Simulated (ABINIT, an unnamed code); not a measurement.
## MgF2 (Sellaite): G0W0 on several meshes in ABINIT

Aim: the GW shift of MgF2 (Sellaite) against the k mesh.

Method: PBE and many-body steps on it, plane waves, in ABINIT 10.8.3.

Report form: the programs' logs are mostly left out.

## (1) The structure

It takes space group P4_2/mnm (No. 136, tetragonal). The conventional cell has a = 4.625 Å, b = 4.625 Å, c = 3.052 Å, α = 90.00°, β = 90.00°, γ = 90.00°. Nearest to Mg lie 6 F at 1.98 to 2.00 Å. Nearest to F lie 3 Mg at 1.98 to 2.00 Å. Farther neighbours and most contacts between anions are not listed.

Coordinates:

```cif
data_structure
_symmetry_space_group_name_H-M 'P4_2/mnm'
_symmetry_Int_Tables_number 136
_cell_length_a 4.6250
_cell_length_b 4.6250
_cell_length_c 3.0520
_cell_angle_alpha 90.000
_cell_angle_beta 90.000
_cell_angle_gamma 90.000
_cell_volume 65.28
loop_
_atom_site_label
_atom_site_type_symbol
_atom_site_symmetry_multiplicity
_atom_site_Wyckoff_symbol
_atom_site_fract_x
_atom_site_fract_y
_atom_site_fract_z
_atom_site_occupancy
Mg1 Mg 2 a 0.00000 0.00000 0.00000 1
F1 F 4 f 0.30300 0.30300 0.00000 1
```

The cell and positions come from the Crystallography Open Database and are kept as given unless a step says otherwise.

## (2) Empty states on the mesh, 4×4×4 mesh, 226 bands

This step: ABINIT 10.8.3; DFT, PBE, plane waves, norm-conserving pseudopotentials.

The sums over transitions need many empty states on a uniform mesh; this step solves for them.

The input, run.abi:

```
acell 3*1.0 Angstrom
rprim 
  4.625000000000 0.000000000000 0.000000000000
  0.000000000000 4.625000000000 0.000000000000
  0.000000000000 0.000000000000 3.052000000000
ntypat 2
znucl 12 9
natom 6
typat 1 1 2 2 2 2
xred 
  0.000000000000 0.000000000000 0.000000000000
  0.500000000000 0.500000000000 0.500000000000
  0.303000000000 0.303000000000 0.000000000000
  0.197000000000 0.803000000000 0.500000000000
  0.697000000000 0.697000000000 0.000000000000
  0.803000000000 0.197000000000 0.500000000000
pp_dirpath "pseudos"
pseudos "Mg.upf, F.upf"
ecut 38
ngkpt 4 4 4
nshiftk 1
shiftk 0 0 0
kptopt 1
chksymbreak 0
irdden 1
istwfk *1
nband 226
prtvol 0
optdriver 6
gwr_task "HDIAGO"
paral_kgb 0
occopt 1
indata_prefix "in"
outdata_prefix "out"
tmpdata_prefix "tmp"
```

Launch:

```bash
$ OMP_NUM_THREADS=1 mpirun -n 4 abinit run.abi > log
```

Run time: 6.3 min. Hardware: 4 MPI ranks of Arm Neoverse V1, shared host; peak memory 5.5 GiB; 25 min of CPU time.

Numbers from this step:

- gap: 7.151 eV
- k of the valence top: 0, 0, 0
- k of the conduction bottom: 0, 0, 0
- least direct gap: 7.151 eV
- k points computed: 18
- lowest point of the top converged band, above the valence top: 113.2804 eV

On this mesh the gap is 7.151 eV.

The density comes from a self-consistent run that is not shown.

## (3) Screening, 4×4×4 mesh, 103 bands, screening to 141.5 eV

The RPA dielectric matrix is built and inverted for each q.

This step: RPA screening on PBE, plane waves, norm-conserving pseudopotentials.

Changes to run.abi since step 2:

```diff
@@ -24,10 +24,11 @@
 chksymbreak 0
-irdden 1
 istwfk *1
-nband 226
-prtvol 0
-optdriver 6
-gwr_task "HDIAGO"
-paral_kgb 0
 occopt 1
+irdwfk 1
+optdriver 3
+nband 103
+ecuteps 5.2
+inclvkb 2
+awtr 1
+symchi 1
 indata_prefix "in"
```

Elapsed: 3.3 min, on 4 MPI ranks; peak memory 2.1 GiB; 13 min of CPU time.

This step gave:

```
ε∞ with local fields, on this mesh, along the program's q direction : 1.941
the same without local fields                                       : 2.035
plasma frequency                                                    : 31.84 eV
plane waves in the screening matrix                                 : 257
```

Local fields lower ε∞ by 5 %. On a Γ-centred mesh this coarse the value itself is usually too large, while a short band sum pulls it down.

## (4) 4×4×4

The self-energy is evaluated for the states that the input lists, and the levels follow from it, in one-shot runs by the linearised quasiparticle equation.

This step: G0W0 on PBE, plane waves, norm-conserving pseudopotentials.

Changes to run.abi since step 3:

```diff
@@ -27,8 +27,15 @@
 irdwfk 1
-optdriver 3
+optdriver 4
 nband 103
+gwcalctyp 0
+ecutsigx 38
+symsigma 1
+nkptgw 1
+kptgw 
+  0.0000000000 0.0000000000 0.0000000000
+bdgw 
+  22 27
 ecuteps 5.2
-inclvkb 2
-awtr 1
-symchi 1
+irdscr 1
+ppmodel 1
 indata_prefix "in"
```

Run time: 13 s. Hardware: 4 MPI ranks; peak memory 1.6 GiB; 50 s of CPU time.

This step gave:

| Quantity | Value |
| --- | --- |
| G0W0 gap on the points computed | 11.13 eV |
| starting gap on the mesh | 7.151 eV |
| k of the valence top | 0, 0, 0 |
| k of the conduction bottom | 0, 0, 0 |
| Z at the valence top | 0.835 |
| Z at the conduction bottom | 0.901 |
| least direct G0W0 gap on the computed points | 11.13 eV |

The gap on the mesh goes from 7.15 eV to 11.13 eV, a correction of +3.98 eV.

## (5) Empty states on the mesh, 2×2×4 mesh, 113 bands

This step: DFT, PBE, plane waves, norm-conserving pseudopotentials.

Changes to run.abi since step 4:

```diff
@@ -19,3 +19,3 @@
 ecut 38
-ngkpt 4 4 4
+ngkpt 2 2 4
 nshiftk 1
@@ -24,18 +24,10 @@
 chksymbreak 0
+iscf -2
+irdden 1
 istwfk *1
-occopt 1
-irdwfk 1
-optdriver 4
-nband 103
-gwcalctyp 0
-ecutsigx 38
-symsigma 1
-nkptgw 1
-kptgw 
-  0.0000000000 0.0000000000 0.0000000000
-bdgw 
-  22 27
-ecuteps 5.2
-irdscr 1
-ppmodel 1
+nband 113
+nbdbuf 10
+tolwfr 1e-09
+nstep 60
+prtvol 0
 indata_prefix "in"
```

Wall time 41 s (4 MPI ranks); peak memory 0.35 GiB; 2.7 min of CPU time.

This step gave:

- gap: 7.152 eV
- k of the valence top: 0, 0, 0
- k of the conduction bottom: 0, 0, 0
- least direct gap: 7.152 eV
- k points computed: 9
- lowest point of the top converged band, above the valence top: 62.1350 eV

On this mesh the gap is 7.152 eV.

## (6) Screening, 2×2×4 mesh, 103 bands, screening to 141.5 eV

This step: RPA screening on PBE, plane waves, norm-conserving pseudopotentials.

Changes to run.abi since step 5:

```diff
@@ -24,10 +24,11 @@
 chksymbreak 0
-iscf -2
-irdden 1
 istwfk *1
-nband 113
-nbdbuf 10
-tolwfr 1e-09
-nstep 60
-prtvol 0
+occopt 1
+irdwfk 1
+optdriver 3
+nband 103
+ecuteps 5.2
+inclvkb 2
+awtr 1
+symchi 1
 indata_prefix "in"
```

Elapsed: 40 s, on 4 MPI ranks; peak memory 1.3 GiB; 2.7 min of CPU time.

Numbers from this step:

| Quantity | Value |
| --- | --- |
| ε∞ with local fields, on this mesh, along the program's q direction | 1.939 |
| the same without local fields | 2.033 |
| plasma frequency | 31.84 eV |
| plane waves in the screening matrix | 257 |

## (7) 2×2×4

This step: G0W0 on PBE, plane waves, norm-conserving pseudopotentials.

Changes to run.abi since step 6:

```diff
@@ -27,8 +27,15 @@
 irdwfk 1
-optdriver 3
+optdriver 4
 nband 103
+gwcalctyp 0
+ecutsigx 38
+symsigma 1
+nkptgw 1
+kptgw 
+  0.0000000000 0.0000000000 0.0000000000
+bdgw 
+  22 27
 ecuteps 5.2
-inclvkb 2
-awtr 1
-symchi 1
+irdscr 1
+ppmodel 1
 indata_prefix "in"
```

Run time: 7.3 s. Hardware: 4 MPI ranks; peak memory 0.86 GiB.

This step gave:

```
G0W0 gap on the points computed              : 11.10 eV
starting gap on the mesh                     : 7.152 eV
k of the valence top                         : 0, 0, 0
k of the conduction bottom                   : 0, 0, 0
Z at the valence top                         : 0.835
Z at the conduction bottom                   : 0.901
least direct G0W0 gap on the computed points : 11.10 eV
```

Against G0W0 in ABINIT (4×4×4 mesh, 103 bands, screening to 141.5 eV, Godby-Needs plasmon pole), the gap moves by −0.038 eV.

## (8) Empty states on the mesh, 4×4×6 mesh, 113 bands

This step: DFT, PBE, plane waves, norm-conserving pseudopotentials.

Changes to run.abi since step 7:

```diff
@@ -19,3 +19,3 @@
 ecut 38
-ngkpt 2 2 4
+ngkpt 4 4 6
 nshiftk 1
@@ -24,18 +24,10 @@
 chksymbreak 0
+iscf -2
+irdden 1
 istwfk *1
-occopt 1
-irdwfk 1
-optdriver 4
-nband 103
-gwcalctyp 0
-ecutsigx 38
-symsigma 1
-nkptgw 1
-kptgw 
-  0.0000000000 0.0000000000 0.0000000000
-bdgw 
-  22 27
-ecuteps 5.2
-irdscr 1
-ppmodel 1
+nband 113
+nbdbuf 10
+tolwfr 1e-09
+nstep 60
+prtvol 0
 indata_prefix "in"
```

It took 81 s on 4 MPI ranks; peak memory 0.49 GiB; 5.4 min of CPU time.

This step gave:

- gap: 7.152 eV
- k of the valence top: 0, 0, 0
- k of the conduction bottom: 0, 0, 0
- least direct gap: 7.152 eV
- k points computed: 24
- lowest point of the top converged band, above the valence top: 62.1350 eV

On this mesh the gap is 7.152 eV.

## (9) Screening, 4×4×6 mesh, 103 bands, screening to 141.5 eV

This step: RPA screening on PBE, plane waves, norm-conserving pseudopotentials.

Changes to run.abi since step 8:

```diff
@@ -24,10 +24,11 @@
 chksymbreak 0
-iscf -2
-irdden 1
 istwfk *1
-nband 113
-nbdbuf 10
-tolwfr 1e-09
-nstep 60
-prtvol 0
+occopt 1
+irdwfk 1
+optdriver 3
+nband 103
+ecuteps 5.2
+inclvkb 2
+awtr 1
+symchi 1
 indata_prefix "in"
```

Run time: 6.3 min. Hardware: 4 MPI ranks; peak memory 2.7 GiB; 25 min of CPU time.

Numbers from this step:

```yaml
eps_infinity_with_local_fields_on_this_mesh_along_the_program_s_q_direction: 1.939
the_same_without_local_fields: 2.033
plasma_frequency: 31.84 eV
plane_waves_in_the_screening_matrix: 257
```

## (10) 4×4×6

This step: G0W0 on PBE, plane waves, norm-conserving pseudopotentials.

Changes to run.abi since step 9:

```diff
@@ -27,8 +27,15 @@
 irdwfk 1
-optdriver 3
+optdriver 4
 nband 103
+gwcalctyp 0
+ecutsigx 38
+symsigma 1
+nkptgw 1
+kptgw 
+  0.0000000000 0.0000000000 0.0000000000
+bdgw 
+  22 27
 ecuteps 5.2
-inclvkb 2
-awtr 1
-symchi 1
+irdscr 1
+ppmodel 1
 indata_prefix "in"
```

The job ended after 16 s (4 MPI ranks; peak memory 2 GiB; 64 s of CPU time).

Numbers from this step:

- G0W0 gap on the points computed: 11.16 eV
- starting gap on the mesh: 7.152 eV
- k of the valence top: 0, 0, 0
- k of the conduction bottom: 0, 0, 0
- least direct G0W0 gap on the computed points: 11.16 eV

Against G0W0 in ABINIT (4×4×4 mesh, 103 bands, screening to 141.5 eV, Godby-Needs plasmon pole), the gap moves by +0.028 eV.

## (11) The runs together

Times are wall times on 4 MPI ranks of Arm Neoverse V1, shared host, good to a factor of about two. A run's time includes the screening step that it read.

```
  run   mesh  bands  screening cutoff (eV)  DFT gap (eV)  gap on the mesh (eV)  direct (eV)  ε∞ used     time
4×4×4  4×4×4    103                  141.5         7.151                11.135       11.135     1.94  3.5 min
2×2×4  2×2×4    103                  141.5         7.152                11.097       11.097     1.94     47 s
4×4×6  4×4×6    103                  141.5         7.152                11.163       11.163     1.94  6.5 min
```

## (12) Summary of results

```json
{"4×4×4": "11.135 eV", "2×2×4": "11.097 eV", "4×4×6": "11.163 eV", "known limits": "not at the basis limit; coarse k mesh"}
```

2×2×4: −0.038 eV against 4×4×4. 4×4×6: +0.028 eV against 4×4×4. Bands and cutoff are finite, so the gap is not at the basis limit. The miss can reach some tenths of an eV and take either sign; the mesh is an error of its own. In the G0W0 runs levels were corrected at 1 k point alone, so a gap called «on the mesh» is the least over those, and an edge elsewhere would be missed. The 4×4×4 mesh is coarse for this cell, which bears on the long-range parts of exchange and screening.

[Paths, hosts, dates, memory and timing lines, banners, echoed tables and standing remarks are left out of the program output.]

[Logs are printed without paths, hosts, clocks, repeated set-up lines and the standing remarks that a program may print on its own settings, such as how far it seeks lower states.]

[Runs of the session that timed out or met a known fault of the program may be left out.]

[Hosts, paths, dates, database ids (printed as entryN), source tags and the programs' standing remarks are cut or masked in the printed files.]

[G0W0 gaps are taken among the corrected bands and points alone; a level outside them can change the order at an edge.]

[Where the unnamed code stands beside ABINIT at settings called matched, ABINIT's density can come from a denser mesh and the files from another edition; pairs whose starting gaps differed by over 0.03 eV were left out, so agreement reads better than it is.]
